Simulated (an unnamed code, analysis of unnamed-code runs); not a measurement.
# Charge state +1 of Mo_Na in Na2MoO4 (Fd-3m), part 2 of 2

Aim: the structure, spin and electronic states of Mo_Na in Na2MoO4 (Fd-3m) with charge +1. The model is a cell of 56 host atoms with 1 Na taken out and 1 Mo put in.

unnamed code; plane-wave PAW DFT, PBEsol; relaxation and single points of a defect supercell at fixed charge in a uniform background.

So far: Starting point; Geometry, PBEsol.

## 3. Single point

Level of this step: plane-wave PAW DFT, PBEsol; single point of a charged defect supercell on the structure relaxed with PBEsol; PAW set soft_1 (unnamed code).

This run also reports how far each state near the gap is spread.

Input file qp1.point/input.yaml:

```yaml
crystal:
  checkpoint: "../qp1.relax_smeared.run"
  host: checkpoint
total_charge: 1
basis:
  ecutwfc: 420
  xc_grid: 2
hamiltonian:
  xc: pbesol
  pseudopotentials: { kind: paw, paw: { folder: soft_1 }, xc_functional: pbe }
kpoints:
  mp_grid: { grid: [1, 1, 1] }
scf:
  occupations: { method: fermi_dirac, width: 0.01 }
  max_iter: 100
output:
  forces: true
  eigenvalues: true
  charged_corrections:
    epsilon: 2.94
    static_epsilon: 6.43
    defect_position: [0.375, 0.625, 0.875]
  eigenstates: { localisation: true }
  populations: true
  band_densities: [{ bands: [v1, v1] }, { bands: [c1, c1] }]
  write_density: true
  write_potential: true
  volumetric_format: npy
checkpoint:
  read: "../qp1.relax_smeared.run"
  write: "../qp1.point.run"
  compress: false
  write_wavefunctions: false
  write_every: 100000
```

On the command line:

```bash
$ dft run input.yaml --threads 4 --pin off --max-ram 11304MiB --backend cpu --events-out ev --progress --plain --runs-dir out
```

Numbers of over 12 decimals in the logs are rounded to 6 here.

What it wrote:

```text
[...]
crystal.checkpoint: the structure is that of <dir>, a `relax` run, at its step 6: its result, under pbesol at a charge of 1 e; 56 atoms read, 0 with a starting moment; crystal.structure_sha256 for this input is
[...]
Crystal: 56 atoms, lattice volume = 750.087 Å³
Basis set: ecut = 420 eV, 14771 PW (Γ), exchange–correlation on 128×128×128 points (8 copies of the dense FFT grid, shifted against one another)
Bands: 282, of which v1, the nominal top of the filled ones, is band 226 counted from 1 (225 counted from 0)
Symmetry: 1 space group operations
[...]
k-points: 1
[...]
Stability of the state it starts from, as read at its close in the unpolarized treatment: not read negative (Ritz values of 1 − χ₀K, real part plus size of imaginary part, from 1.2 to 1.2, by its mixing steps under no symmetry)
[...]
SCF iter   1: F=—  HF=-84200.539074 eV  |F-HF|=—  |Δ(HF+E_count)|=         —  Δρ=2.20e-6  dr2=9.28e-8  ethr=6.49e-11  ⟨swp⟩=3.0  Hψ=449  notcnv=0
[...]
SCF iter   4: F=-84200.539074 eV  HF=-84200.539074 eV  |F-HF|=7.16e-8  |Δ(HF+E_count)|=   4.25e-9  Δρ=2.01e-6  dr2=7.79e-8  ethr=2.05e-11  ⟨swp⟩=5.0  Hψ=1297  notcnv=0
SCF 1 converged in 4 iterations: F = -84200.539074 eV  dr2 = 7.79e-8
[...]
SCF converged after 4 iterations
Free energy (F): -84200.539074 eV
[...]
Internal energy: -84200.508023 eV  (E = F + TS)
E sigma→0 (E₀):  -84200.523549 eV
Entropy (-TS):   -0.031051 eV (-0.554 meV/atom)
Fermi energy:    7.801251 eV
[...]
--- Forces (eV/Å), atoms counted from 1 ---
  atom   1  Na    -0.00016431     0.00003451     0.00054688
  atom   2  Na    -0.00009758    -0.00015723    -0.00018343
  [... 4 atoms left out ...]
  atom   7  Na     0.00002278    -0.00044475    -0.00037289
  [... 1 atom left out ...]
  atom   9  Na    -0.00050385    -0.00026573     0.00022315
  [... 4 atoms left out ...]
  atom  14  Mo     0.00037851    -0.00012669    -0.00033309
  [... 10 atoms left out ...]
  atom  25  O     -0.00135495    -0.00035529    -0.00009075
  [... 4 atoms left out ...]
  atom  30  O      0.00003525    -0.00041790    -0.00005174
  [... 3 atoms left out ...]
  atom  34  O      0.00041685    -0.00096384     0.00017821
  [... 9 atoms left out ...]
  atom  44  O      0.00026856     0.00072285     0.00004744
  [... 5 atoms left out ...]
  atom  50  O      0.00072911    -0.00030124     0.00049175
  [... 3 atoms left out ...]
  atom  54  O     -0.00011853     0.00031134    -0.00032636
  [... 2 atoms left out ...]
  max |Σ_I F_I| component: 4.09e-5 eV/Å
--- Charged-cell corrections in eV (Makov–Payne, q = +1.000 e, ε = 2.940 of the electrons, 6.430 with the ions) ---
[...]
E_corr1          = +0.764731  (monopole, q²α_M/2εL)
  F Makov-Payne    = n/a  (the rows are of the electrons' constant alone; dft place-levels tells what screens the charge)
[...]
--- Band table (eV) ---
[...]
--- Löwdin populations: 56 sites ---
  site symbol       q [e]
     0     Na      8.2621
     1     Na      8.2533
  [... 4 atoms left out ...]
     6     Na      8.2533
  [... 1 atom left out ...]
     8     Na      8.2533
  [... 4 atoms left out ...]
    13     Mo     13.0339
  [... 10 atoms left out ...]
    24      O      6.6579
  [... 4 atoms left out ...]
    29      O      6.6579
  [... 3 atoms left out ...]
    33      O      6.6579
  [... 9 atoms left out ...]
    43      O      6.6579
  [... 5 atoms left out ...]
    49      O      6.6579
  [... 3 atoms left out ...]
    53      O      6.6579
  [... 2 atoms left out ...]
  spilling = 0.004611 (of n_electrons = 452.000000)
--- Band densities, each state counted as filled ---
  window                                       electrons  max residual (eV)  cut levels
  bands: [v1, v1]                               2.000000             1.9e-9           1
  bands: [c1, c1]                               2.000000             1.9e-9           1
```

Wall time 6.1 s (4 threads of Arm Neoverse V1, shared host); peak memory 0.93 GiB.

The column dr2 measures how far the density is from self-consistency, as an energy; F and HF (Harris–Foulkes) agree once it is small.

From eigenstates.tsv, first k-point; energies on the run's zero. The participation number counts the atoms that a state is spread over, of 56; bands count from 0.

```csv
spin,band,energy (eV),occupation,participation,largest share on,share
both,221,4.423,2.00,19.5,O38,0.10
both,222,4.423,2.00,19.5,O38,0.10
both,223,4.439,2.00,25.9,O28,0.05
both,224,7.769,1.92,3.5,Mo14,0.52
both,225,7.800,1.04,4.3,Mo14,0.47
both,226,7.801,1.04,4.3,Mo14,0.47
both,227,8.683,0.00,12.6,Mo19,0.13
both,228,8.683,0.00,12.6,Mo22,0.16
both,229,8.793,0.00,12.6,Mo19,0.15
both,230,8.793,0.00,12.6,Mo20,0.17
both,231,8.883,0.00,17.7,Mo20,0.09
```

Löwdin populations of the atoms near the centre, and their excess over far atoms of the same element, which can also hold differences between inequivalent host sites (the log counts sites from 0):

```csv
atom,distance from the centre (Å),electrons,excess
Mo14,0.00,13.034,0.633
O25,2.08,6.658,-0.025
O30,2.08,6.658,-0.025
O44,2.08,6.658,-0.025
O34,2.08,6.658,-0.025
O50,2.08,6.658,-0.025
O54,2.08,6.658,-0.025
Na7,3.24,8.253,-0.007
```

Valence density in the ac plane at fractional y = 0.625, through the centre, with atoms of Na and Mo and O within 0.45 Å of it. It is the smooth field of the valence electrons, not physical close to the nuclei.

Ten steps, logarithmic in the rise over the least value, from '0' (0 e/Å³) to '9' (18 e/Å³), each cell a mean:
```
2234421234421112100000111
1256642467652345420000000
1357753577753467631000000
0246642477753477631000000
0123321355532355431110000
0001100123321122222222100
0012100134431001112244420
0267510257752000001367641
1499720257752100001368741
0489720145542100001256531
0144300012322110000123210
0001000001112222100000000
0011110000012344320001110
0134421000002467631036741
0257742000001478631159971
0267752100001356520048961
0246542100000123210014420
0023322110000001000000100
0001112222100012210001110
0000012344310047740023442
1000002467521169961136764
2000002477631158851136774
2100001356420013310024653
2111111233210000000012332
```
Columns run along a (9.1 Å), rows up along c (9.1 Å). Atoms in or near the plane, at fractional coordinates: Na at (0.12, 0.62), Na at (0.63, 0.13), Mo at (0.37, 0.88), Na at (0.87, 0.38), O at (0.39, 0.65), O at (0.90, 0.11), O at (0.15, 0.89), O at (0.61, 0.40), O at (0.14, 0.36), O at (0.60, 0.86), O at (0.36, 0.10), O at (0.85, 0.64).

Electrostatic potential energy in the ac plane at fractional y = 0.625, through the centre, with atoms of Na and Mo and O within 0.45 Å of it. With pseudopotentials it is smooth inside the atoms' cores, unlike the true potential.

Values in eV, 13 rows by 16 columns, each cell a mean:
```
  1  -3 -15  -1   0 -26 -33  -8   7   2   5  10  11  10   8   4
  8 -10 -33 -14 -13 -51 -55 -29  -4 -32 -23   6   8   9   9   8
 10   9   3   7   1 -24 -31  -7   5 -11  -7   2   2   7  10  11
  9   2   1   7   8   0 -11   4  10  10   6   2   1  -7   0  10
  4 -39 -47  -4   8 -15 -35 -10   9   9   8   8  -1 -34 -26   7
  5 -19 -26   2   9   6  -5   1   3   6   9  11   9  -2   1   9
  8   8   8  10  11  10   7   1   0   0   6  11  10   7   5   8
  9   0 -16   0  10  10   8   7  -1 -33 -24   7   5 -29 -41  -3
  9 -11 -35 -12   6   8   9  10   7 -12  -7   9   5 -27 -39  -2
 11   9   2   1   0   5   9  11  10   8   7   8   8   6   6   9
 11  10   8   4   2  -5   0  10   7 -18 -30  -1   9   5  -6   6
  7   8   9   9   2 -31 -28   6   5 -34 -48  -7   9 -12 -36 -14
  0   5   9  10   8  -6  -5   8   8   4   1   7  10   6  -6  -1
```
Columns run along a (9.1 Å; values clipped at the 3rd and 97th percentile), rows up along c (9.1 Å). Atoms in or near the plane, at fractional coordinates: Na at (0.12, 0.62), Na at (0.63, 0.13), Mo at (0.37, 0.88), Na at (0.87, 0.38), O at (0.39, 0.65), O at (0.90, 0.11), O at (0.15, 0.89), O at (0.61, 0.40), O at (0.14, 0.36), O at (0.60, 0.86), O at (0.36, 0.10), O at (0.85, 0.64).

From the caveats of place-levels on the PBEsol run of this state at the zone centre alone, each cut to its opening words:

- charge +1: its only k-point is the zone centre, where a defect's energies can be off by tenths of an eV or more
- charge +1: its alignment with the host at atomic sites is doubtful: the mean over the far sites moves by +0.0724 eV from their farther parts to their nearer, more than [...]

## 4. Outcome

```
charge                                                                 : +1
total moment                                                           : none, the run has no spin polarisation
energy over the lowest state of this charge, uncorrected               : 0.45 eV
energy gained in the first finished relaxation of this state as set up : 3.29 eV, from the randomly displaced start
largest displacement from the ideal sites                              : 0.32 Å
neighbours of Mo14                                                     : O 2.08, O 2.08, O 2.08, O 2.08, O 2.08, O 2.08 Å
correction by place-levels, image charge and alignment (PBEsol)        : 0.62 eV
move of Mo14 off its site                                              : 0.00 Å
states at the filling edge                                             : filled in part
```

What this shows: At charge +1 the cell relaxes by 3.29 eV from its start (a figure that depends in part on that start) in its first finished relaxation; after the last one (PBEsol) atoms stand up to 0.32 Å from the ideal sites. place-levels (PBEsol) holds charge +1 at 2 μB (lowest) and 0 μB (0.46 eV over the lowest), and puts (+2/+1) at 2.45 eV above the valence top, with a gap of 4.45 eV. Another run of this charge, with another spin or start, lies 0.45 eV lower under PBEsol at the zone centre alone, so this is not the ground state. The energy fell by 3.291 eV from the randomly displaced start; against the sites as typed, O25 ends farthest off, by 0.32 Å, once the mean shift is taken out. Under PBEsol at the zone centre alone, some levels at the filling edge are filled in part, under a smearing of 0.01 eV. What this leaves open: sampling at the zone centre alone can move energies of charged and open-shell states by tenths of an eV or more in cells of this size; PBEsol makes the gap too small and tends to spread out bound carriers.

[Logs are printed without paths, hosts, clocks, repeated set-up lines and the standing remarks that a program may print on its own settings, such as how far it seeks lower states.]

[Hosts, paths, dates, database ids (printed as entryN), source tags and the programs' standing remarks are cut or masked in the printed files.]

[A defect's name tells the site on which it was built; relaxed atoms can leave that site.]

[For some hosts the program warned that the k-mesh of the response run may be too coarse for force constants and the static dielectric constant; such warnings are not shown here.]
